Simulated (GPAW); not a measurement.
# Ti K ELNES/XANES of Ti on a Si site (antisite) in TiSi2 from DFT, part 2 of 3

Aim: near-edge spectra at the defect, next to it and farther off in Ti on a Si site (antisite) in TiSi2.

GPAW 26.7.0; X-ray absorption from dipole matrix elements to empty bands, plane-wave PAW PBE.

So far. Step 3 (The field without a hole): The mesh shows a gap of only 0.04 eV, so the system is treated as a metal and the core electron is put at the Fermi level (neutral cell).

## 5. Spectrum with XCH, Ti atom 9

The holes are 7.1 Å apart. In GPAW the data set carries the hole's charge, so charge=0 means a charged cell and charge=-1 a neutral one. The excited electron is kept in the cell, where it fills the lowest empty states and screens the hole. After the field has converged, empty bands are computed with the density fixed and the dipole matrix elements are summed.

The absorber has 4 Si at 2.54 Å, 4 Ti at 2.73 to 2.75 Å and 4 Si at 3.00 to 3.08 Å (distorted cuboctahedral; the defect atom itself).

File xas.py:

```python
import numpy as np
from ase import Atoms
from ase.parallel import parprint, paropen
from gpaw import GPAW, PW, FermiDirac, Mixer, MixerDif, setup_paths
from gpaw.test import gen
setup_paths.insert(0, '.')
gen('Ti', name='fch1s', xcname='PBE', corehole=(1, 0, 1), write_xml=True)
from gpaw.mpi import world
world.barrier()

atoms = Atoms('Ti9Si15',
    cell=[[0, 0, 7.13034794],
     [1.76510502, -6.75928154, 3.56517397],
     [7.0604201, 0, -3.56517397]],
    scaled_positions=[[0.7477784, 0.2060385, 0.4516138],
     [0.2518752, 0.2037601, 0.4574982],
     [0.9959188, 0.1979485, 0.9396733],
     [0.4950895, 0.2052777, 0.9454542],
     [0.0096639, 0.799635, 0.0519437],
     [0.4925564, 0.799562, 0.0516765],
     [0.2494087, 0.7990567, 0.548081],
     [0.7498027, 0.7988581, 0.5481622],
     [0.9350284, 0.5024429, 0.1223256],
     [0.4398197, 0.4967094, 0.1264581],
     [0.1835269, 0.5047819, 0.6216921],
     [0.6856435, 0.5031232, 0.6245542],
     [0.8108605, 0.4991826, 0.377315],
     [0.3174593, 0.4994073, 0.3775359],
     [0.0649049, 0.4990007, 0.8703126],
     [0.5564791, 0.4992627, 0.8703155],
     [0.3237904, 0.8847725, 0.2821855],
     [0.8227861, 0.8774233, 0.2728778],
     [0.5854176, 0.8684913, 0.7893164],
     [0.0707181, 0.8840312, 0.7751811],
     [0.4169424, 0.1302608, 0.2164885],
     [0.9195681, 0.1300235, 0.2168445],
     [0.6738447, 0.1154435, 0.7207697],
     [0.1817399, 0.1155003, 0.7208955]],
    pbc=True)
atoms.calc = calc = GPAW(legacy_gpaw=True, mode=PW(400, force_complex_dtype=True), xc='PBE', setups={8: 'fch1s'},
    kpts={'size': (3, 2, 2), 'gamma': True}, occupations=FermiDirac(0.1),
    charge=-1, mixer=Mixer(0.1, 5, 50), maxiter=150,
    convergence={'density': 0.0001, 'eigenstates': 1e-6}, txt='scf.txt')
energy = atoms.get_potential_energy() + calc.get_reference_energy()
ef = calc.get_fermi_level()
out = dict(energy=energy, fermi=ef, forces=atoms.get_forces().tolist())
parprint(f'all-electron energy {energy:.4f} eV, Fermi level {ef:.4f} eV')
ev = np.array([[calc.get_eigenvalues(k, s) for k in range(len(calc.get_ibz_k_points()))] for s in range(calc.get_number_of_spins())])
out['homo'], out['lumo'], out['counts'] = ev[ev < ef].max(), ev[ev > ef].min(), sorted(set((ev < ef).sum((0, 2)).tolist()))
out['filled'] = (ev[:, 0] < ef).sum(1).tolist()

from ase.units import Ha
from gpaw.xas import dipole_matrix_elements
nb = int(calc.get_number_of_electrons() / 2) + 205
top, nb = nb, nb + 8 + nb // 12
nscf = calc.fixed_density(kpts={'size': (4, 3, 3), 'gamma': True}, nbands=nb,
    convergence={'bands': top, 'eigenstates': 5e-3}, maxiter=60, txt='nscf.txt')
cell = atoms.cell.array
ops = [cell.T @ U.T @ np.linalg.inv(cell.T) for U in nscf.wfs.kd.symmetry.op_scc]
E = np.arange(-6, 28, 0.1)
fwhm = np.interp(E, [4, 25], [0.94, 3.5])
Y, X, zero, highest = 0, 0, 1e9, 1e9
for spin in range(nscf.get_number_of_spins()):
    wfs = nscf.wfs
    mine = wfs.bd.get_slice()  # this rank's bands
    A = dipole_matrix_elements(wfs.setups[8])
    eps = np.zeros((wfs.kd.nibzkpts, nb))
    d = np.zeros((3, A.shape[1], wfs.kd.nibzkpts, nb), complex)
    for kpt in wfs.kpt_u:
        if kpt.s == spin and 8 in kpt.P_ani:
            eps[kpt.k, mine] = kpt.eps_n * Ha
            d[:, :, kpt.k, mine] = (kpt.weight * wfs.nspins / 2) ** 0.5 * np.inner(A, kpt.P_ani[8])
    world.sum(eps)
    world.sum(d)
    T = np.einsum('amkn,bmkn->abkn', d, d.conj()).real
    T = sum(np.einsum('ai,ijkn,bj->abkn', R, T, R) for R in ops) / len(ops)
    empty = eps > ef
    zero, highest = min(zero, eps[empty].min()), min(highest, eps[:, top - 1].min())
    lines = [(eps, T, empty)] if spin == 0 else lines + [(eps, T, empty)]
for eps, T, empty in lines:
    f = np.einsum('aakn->akn', T).reshape(3, -1)
    x = eps.ravel() - zero
    w = np.interp(x, E, fwhm) / 2.35482
    g = np.exp(-0.5 * ((E[:, None] - x) / w) ** 2) / (w * (2 * np.pi) ** 0.5)
    Y = Y + (f * empty.ravel()) @ g.T
    X = X + (f * ~empty.ravel()) @ g.T
out.update(E=E.round(2).tolist(), xas=Y.tolist(), xes=X.tolist(), zero=zero, valid=highest - zero, nk=len(eps), nb=nb)
for i in range(0, len(E), 10):
    parprint(f'{E[i]:7.2f}', *(f'{v:10.3e}' for v in Y[:, i]))
import json
with paropen('out.json', 'w') as f:
    json.dump(out, f)
```

Run with:

```console
$ OMP_NUM_THREADS=1 mpirun -n 4 gpaw python xas.py
```

Numbers of over 12 decimals in the logs are rounded to 6 here.

What it wrote:

```text
Input parameters:
  charge: -1
  convergence: {density: 0.0001,
                eigenstates: 1e-06}
  kpts: {gamma: True,
         size: (3, 2, 2)}
  maxiter: 150
  mixer: {backend: pulay,
          beta: 0.1,
          method: separate,
          nmaxold: 5,
          weight: 50}
  mode: {ecut: 400.0,
         force_complex_dtype: True,
         name: pw}
  occupations: {fixmagmom: False,
                name: fermi-dirac,
                width: 0.1}
  setups: {8: fch1s}
  xc: PBE

Initialize ...

[... PAW data sets ...]

Reference energy: -322315.704443  # eV

Spin-paired calculation

[... convergence settings ...]
Symmetries present (total): 1
  [... symmetry matrices ...]

12 k-points: 3 x 2 x 2 Monkhorst-Pack grid + [0.000000,1/4,1/4]
8 k-points in the irreducible part of the Brillouin zone
       k-points in crystal coordinates                weights
   0:     0.00000000    0.00000000    0.00000000          1/12
   1:     0.00000000    0.00000000    0.50000000          1/12
   2:     0.00000000    0.50000000    0.00000000          1/12
   3:     0.00000000    0.50000000    0.50000000          1/12
   4:     0.33333333    0.00000000    0.00000000          2/12
   5:     0.33333333    0.00000000    0.50000000          2/12
   6:     0.33333333    0.50000000    0.00000000          2/12
   7:     0.33333333    0.50000000    0.50000000          2/12

Wave functions: Plane wave expansion
  Cutoff energy: 400.000 eV
  Number of coefficients (min, max): 6165, 6192
  Pulay-stress correction: 0.000000 eV/Ang^3 (de/decut=0.000000)
  Using FFTW library
  Wavefunction extrapolation:
    Improved wavefunction reuse through dual PAW basis

Occupation numbers: Fermi-Dirac:
  width: 0.1000  # eV

Eigensolver
   Davidson(niter=2)

Densities:
  Coarse grid: 35*40*40 grid
  Fine grid: 70*80*80 grid
  Total Charge: 0.000000

Density mixing:
  Method: separate
  Backend: pulay
  Linear mixing parameter: 0.1
  old densities: 5
  Width of damping distribution: 1.1
  Damping of long wavelength oscillations: 50

[... Hamiltonian set-up ...]
Number of atoms: 24
Number of atomic orbitals: 177
Number of bands in calculation: 106
Number of valence electrons: 169
Bands to converge: occupied

... initialized

Initializing position-dependent things.

Density initialized from atomic densities
Creating initial wave functions:
  106 bands from LCAO basis set

         Ti
           Si
           Si
             Si
        Ti     TTi     Ti
         Si       Sii
           Si
            Sii     SiSi
        Ti     TTi     Ti
                  Si
                   Si
                    Si
                      Si

Atomic positions and initial magnetic moments

Positions:
   0 Ti     3.552263   -1.392672    4.456402    ( 0.0000,  0.0000,  0.0000)
   1 Ti     3.589787   -1.377272    0.891337    ( 0.0000,  0.0000,  0.0000)
   2 Ti     6.983888   -1.337990    4.456870    ( 0.0000,  0.0000,  0.0000)
   3 Ti     7.037641   -1.387530    0.891302    ( 0.0000,  0.0000,  0.0000)
   4 Ti     1.778184   -5.404958    2.734557    ( 0.0000,  0.0000,  0.0000)
   5 Ti     1.776169   -5.404465    6.178440    ( 0.0000,  0.0000,  0.0000)
   6 Ti     5.280101   -5.401049    2.673143    ( 0.0000,  0.0000,  0.0000)
[...]
21 Si     1.760518   -0.878865    6.247309    ( 0.0000,  0.0000,  0.0000)
  22 Si     5.292707   -0.780315    2.646654    ( 0.0000,  0.0000,  0.0000)
  23 Si     5.293695   -0.780699   -0.862470    ( 0.0000,  0.0000,  0.0000)

Unit cell:
           periodic     x           y           z      points  spacing
  1. axis:    yes    0.000000    0.000000    7.130348    35     0.1567
  2. axis:    yes    1.765105   -6.759282    3.565174    40     0.1690
  3. axis:    yes    7.060420    0.000000   -3.565174    40     0.1708

  Lengths:   7.130348   7.843083   7.909488
  Angles:   90.229131 116.791589  62.963190

Effective grid spacing dv^(1/3) = 0.1825

iter:   1  -205.209172
iter:   2  -172.531485   -0.05  -1.09
iter:   3  -166.040349   -0.95  -1.21
iter:   4  -165.845509   -1.08  -1.30
iter:   5  -166.069090   -1.22  -1.33
iter:   6  -166.170595   -1.04  -1.51
iter:   7  -165.326035   -1.50  -1.77
iter:   8  -165.392397   -1.72  -2.01
iter:   9  -165.360984c  -2.64  -2.12
iter:  10  -165.348729c  -3.25  -2.30
iter:  11  -165.349105c  -3.12  -2.44
iter:  12  -165.349055c  -3.67  -2.64
iter:  13  -165.347124c  -3.13  -2.77
iter:  14  -165.346256c  -4.22  -3.06
iter:  15  -165.346036c  -4.60  -3.24
iter:  16  -165.345702c  -4.86  -3.40
iter:  17  -165.345652c  -5.39  -3.59
iter:  18  -165.345690c  -6.05c -3.71
iter:  19  -165.345697c  -6.22c -3.87
iter:  20  -165.345648c  -5.94  -3.98
iter:  21  -165.345709c  -5.75  -3.99
iter:  22  -165.345652c  -6.32c -4.28c

Converged after 22 iterations.

Dipole moment: (-0.508089, -0.559813, -0.198961) |e|*Ang

Energy contributions relative to reference atoms: (reference = -322315.704443)

Kinetic:       +187.814627
Potential:     -152.913209
External:        +0.000000
XC:            -199.952571
Entropy (-ST):   -0.386879
Local:           -0.101059
SIC:             +0.000000
--------------------------
Free energy:   -165.539091
Extrapolated:  -165.345652

Showing only first 2 kpts
 Kpt  Band  Eigenvalues  Occupancy
  0    82      9.51028    1.98607
  0    83      9.70484    1.90643
  0    84     10.02555    0.90387
  0    85     10.13720    0.42520

  1    82      9.52776    1.98343
  1    83      9.74569    1.86247
  1    84     10.02033    0.92982
[...]
Fermi level: 10.00627

No gap
No difference between direct/indirect transitions

Forces in eV/Ang:
  0 Ti    0.04733    0.15670    0.04102
  1 Ti   -0.20190   -0.30233    0.00682
  2 Ti    0.29491   -0.36566   -0.02470
  3 Ti    0.06506    0.13916    0.00612
  4 Ti   -0.07307    0.32438   -0.26533
  5 Ti   -0.06461    0.32901    0.26416
  6 Ti   -0.05416   -0.06230    0.00473
[...]
21 Si    0.01672   -0.17251    0.01732
 22 Si   -0.00661   -0.03344    0.00082
 23 Si   -0.04609   -0.02291   -0.06108
Scalar-relativistic atomic PBE calculation for Ti (Titanium, Z=22)
Core hole in 1s state (1s occupation: 1.0)
600 radial gridpoints.
|------------------------------------------------|
|------------------------------------------------|
[... the atom generator's iteration count ...]

Energy contributions:
-------------------------
Kinetic:     +674.447474
XC:           -35.419629
Potential:  -1308.910167
-------------------------
Total:       -669.882321

state      eigenvalue         ekin         rmax
-----------------------------------------------
1s^1.0 :  -188.328446   241.595575        0.045
2s^2.0 :   -22.066272    44.136720        0.261
2p^6.0 :   -19.008306    43.727640        0.209
3s^2.0 :    -2.998602     9.442615        0.829
3p^6.0 :    -2.109826     8.339293        0.841
3d^2.0 :    -0.656112     5.317940        0.856
4s^2.0 :    -0.453889     1.327875        2.530
4p^0.0 :    -0.294989     0.947178        2.971
-----------------------------------------------
(units: Bohr and Hartree)

Generating PAW setup
Kinetic energy of the core from tauc = 595.323382
Cutoffs:
rc(s)=2.400
rc(p)=2.000
rc(d)=2.000
rc(vbar)=1.800
rc(comp)=2.300
rc(nct)=2.400

Kinetic energy of the core states: 592.234858
Charge: 1.0
Core electrons: 9.0
Valence electrons: 12.0
Pseudo-core charge: 0.000000
Shape function alpha=1.890
Pseudo-electron charge 5.313599
state    eigenvalue         norm
--------------------------------
3s(2) :    -2.998602     0.216592
4s(2) :    -0.453889     1.019903
3p(6) :    -2.109826     0.333325
4p(0) :    -0.294989     0.968752
3d(2) :    -0.656112     0.420330
*d    :     0.343888
--------------------------------

Diagonalizing with gridspacing h=0.050

state   all-electron     PAW
-------------------------------
3s:      -2.998602    -2.998884
3p:      -2.109826    -2.110472
3d:      -0.656112    -0.656704
*f:                   -0.028297
-------------------------------
all-electron energy -322481.0501 eV, Fermi level 10.0063 eV
[...]
25.00  4.933e-07  3.602e-07  5.451e-07
  26.00  5.282e-07  3.539e-07  5.620e-07
  27.00  5.705e-07  3.490e-07  5.705e-07
```

It took 5 min on 4 MPI ranks of Arm Neoverse V2, shared host; peak memory 0.74 GiB.

The Ti K spectrum, Ti atom 9, excited-electron core hole (neutral cell) (energy from the lowest empty level; intensity scaled to a mean of 1 over the first 20 eV):

```csv
E (eV),isotropic,ε ∥ x,ε ∥ y,ε ∥ z
-2.0,0.00,0.00,0.00,0.00
-1.5,0.00,0.00,0.00,0.00
-1.0,0.00,0.00,0.01,0.00
-0.5,0.06,0.05,0.09,0.06
0.0,0.29,0.23,0.36,0.28
0.5,0.49,0.42,0.53,0.51
1.0,0.64,0.59,0.61,0.71
1.5,0.79,0.80,0.64,0.93
2.0,0.75,0.84,0.52,0.90
2.5,0.61,0.74,0.40,0.68
3.0,0.52,0.61,0.41,0.56
3.5,0.53,0.56,0.47,0.55
4.0,0.58,0.69,0.47,0.59
4.5,0.63,0.75,0.45,0.69
5.0,0.68,0.78,0.45,0.80
5.5,0.72,0.80,0.49,0.87
6.0,0.68,0.71,0.56,0.76
6.5,0.64,0.68,0.61,0.61
7.0,0.72,0.78,0.73,0.65
7.5,0.89,0.86,1.01,0.79
8.0,1.02,0.84,1.33,0.89
8.5,1.07,0.80,1.52,0.88
9.0,1.06,0.81,1.56,0.81
9.5,1.06,0.85,1.56,0.78
10.0,1.09,0.89,1.55,0.84
10.5,1.16,0.96,1.53,0.98
11.0,1.23,1.09,1.51,1.10
11.5,1.30,1.22,1.50,1.17
12.0,1.34,1.28,1.52,1.23
12.5,1.36,1.25,1.52,1.30
13.0,1.35,1.21,1.47,1.36
13.5,1.32,1.20,1.37,1.37
14.0,1.27,1.24,1.26,1.32
14.5,1.24,1.28,1.19,1.25
15.0,1.24,1.30,1.19,1.23
15.5,1.27,1.29,1.28,1.23
16.0,1.30,1.26,1.42,1.24
16.5,1.33,1.22,1.55,1.23
17.0,1.34,1.21,1.62,1.20
17.5,1.33,1.21,1.60,1.18
18.0,1.28,1.21,1.49,1.15
18.5,1.22,1.20,1.34,1.12
19.0,1.14,1.17,1.19,1.08
19.5,1.07,1.12,1.06,1.04
20.0,1.02,1.08,0.98,1.00
20.5,0.99,1.05,0.92,0.99
21.0,0.99,1.05,0.89,1.02
21.5,1.00,1.06,0.87,1.07
22.0,1.02,1.08,0.86,1.13
22.5,1.04,1.10,0.86,1.17
23.0,1.06,1.11,0.86,1.20
23.5,1.07,1.11,0.86,1.22
24.0,1.07,1.12,0.86,1.24
24.5,1.08,1.14,0.85,1.26
25.0,1.10,1.16,0.85,1.28
25.5,1.11,1.20,0.84,1.30
26.0,1.13,1.24,0.83,1.32
```

Main maxima below 25 eV (height): 1.7 eV (0.80), 5.5 eV (0.72), 12.6 eV (1.36) and 16.9 eV (1.34). A K edge sees empty p states. The weak features of the first eV are p character mixed into the empty d bands; the main 4p edge lies above them.

The total-energy difference is 4982.94 eV. One term is added: -22.82 eV, since the hole is spin-paired here and a spin-polarised one costs that much less in the free atom (computed apart). The photon energy is then 4960.12 eV. The tabulated edge of the element is 4966 eV. The functional leaves an error of a few eV in such absolute values.

## 6. Reference energy of the cell

The absorbing element, whose data set is made anew, changes for the next run, so it gets a reference energy of its own.

File scf.py:

```python
import numpy as np
from ase import Atoms
from ase.parallel import parprint, paropen
from gpaw import GPAW, PW, FermiDirac, Mixer, MixerDif, setup_paths
from gpaw.test import gen
setup_paths.insert(0, '.')
gen('Si', name='nch1s', xcname='PBE', corehole=(1, 0, 0), write_xml=True)
from gpaw.mpi import world
world.barrier()

atoms = Atoms('Ti9Si15',
    cell=[[0, 0, 7.13034794],
     [1.76510502, -6.75928154, 3.56517397],
     [7.0604201, 0, -3.56517397]],
    scaled_positions=[[0.7477784, 0.2060385, 0.4516138],
     [0.2518752, 0.2037601, 0.4574982],
     [0.9959188, 0.1979485, 0.9396733],
     [0.4950895, 0.2052777, 0.9454542],
     [0.0096639, 0.799635, 0.0519437],
     [0.4925564, 0.799562, 0.0516765],
     [0.2494087, 0.7990567, 0.548081],
     [0.7498027, 0.7988581, 0.5481622],
     [0.9350284, 0.5024429, 0.1223256],
     [0.4398197, 0.4967094, 0.1264581],
     [0.1835269, 0.5047819, 0.6216921],
     [0.6856435, 0.5031232, 0.6245542],
     [0.8108605, 0.4991826, 0.377315],
     [0.3174593, 0.4994073, 0.3775359],
     [0.0649049, 0.4990007, 0.8703126],
     [0.5564791, 0.4992627, 0.8703155],
     [0.3237904, 0.8847725, 0.2821855],
     [0.8227861, 0.8774233, 0.2728778],
     [0.5854176, 0.8684913, 0.7893164],
     [0.0707181, 0.8840312, 0.7751811],
     [0.4169424, 0.1302608, 0.2164885],
     [0.9195681, 0.1300235, 0.2168445],
     [0.6738447, 0.1154435, 0.7207697],
     [0.1817399, 0.1155003, 0.7208955]],
    pbc=True)
atoms.calc = calc = GPAW(legacy_gpaw=True, mode=PW(400, force_complex_dtype=True), xc='PBE', setups={15: 'nch1s'},
    kpts={'size': (3, 2, 2), 'gamma': True}, occupations=FermiDirac(0.1),
    charge=0, mixer=Mixer(0.1, 5, 50), maxiter=150,
    convergence={'density': 0.0001, 'eigenstates': 1e-6}, txt='scf.txt')
energy = atoms.get_potential_energy() + calc.get_reference_energy()
ef = calc.get_fermi_level()
out = dict(energy=energy, fermi=ef, forces=atoms.get_forces().tolist())
parprint(f'all-electron energy {energy:.4f} eV, Fermi level {ef:.4f} eV')
ev = np.array([[calc.get_eigenvalues(k, s) for k in range(len(calc.get_ibz_k_points()))] for s in range(calc.get_number_of_spins())])
out['homo'], out['lumo'], out['counts'] = ev[ev < ef].max(), ev[ev > ef].min(), sorted(set((ev < ef).sum((0, 2)).tolist()))
out['filled'] = (ev[:, 0] < ef).sum(1).tolist()
import json
with paropen('out.json', 'w') as f:
    json.dump(out, f)
```

Run with:

```console
$ OMP_NUM_THREADS=1 mpirun -n 4 gpaw python scf.py
```

What it wrote:

```text
Input parameters:
  convergence: {density: 0.0001,
                eigenstates: 1e-06}
  kpts: {gamma: True,
         size: (3, 2, 2)}
  maxiter: 150
  mixer: {backend: pulay,
          beta: 0.1,
          method: separate,
          nmaxold: 5,
          weight: 50}
  mode: {ecut: 400.0,
         force_complex_dtype: True,
         name: pw}
  occupations: {fixmagmom: False,
                name: fermi-dirac,
[...]
3s(2) :    -0.397334     1.109262
*s    :     0.602666
3p(2) :    -0.149969     1.005769
*p    :     0.850031
*d    :     0.000000
--------------------------------

Diagonalizing with gridspacing h=0.050

state   all-electron     PAW
-------------------------------
3s:      -0.397334    -0.397486
3p:      -0.149969    -0.150100
*d:                    0.031888
*f:                    0.068154
-------------------------------
all-electron energy -327463.9921 eV, Fermi level 10.0972 eV
[key lines of the parts left out:]
Converged after 30 iterations.
Dipole moment: (-0.854650, -0.564490, 0.313554) |e|*Ang
Free energy:   -152.867769
Fermi level: 10.09721
```

Run time: 96 s. Hardware: 4 MPI ranks; peak memory 0.41 GiB; 6.4 min of CPU time.

Reference energy: -327463.992 eV with the cores included.

(Continued in part 3 of 3.)

[Banner, clock and machine lines of the logs are left out without a mark of their own.]

[Logs are printed without paths, hosts, clocks, repeated set-up lines and the standing remarks that a program may print on its own settings, such as how far it seeks lower states.]

[Hosts, paths, dates, database ids (printed as entryN), source tags and the programs' standing remarks are cut or masked in the printed files.]

[Lists of maxima count a maximum above −3 eV only where it reaches 4 % of the highest in the window and stands out from its surroundings by 2 % of it (1.5 % where it reaches 55 %); shoulders and weaker maxima are passed over, and of the rest the first, up to two pre-edge ones and the few strongest are named.]
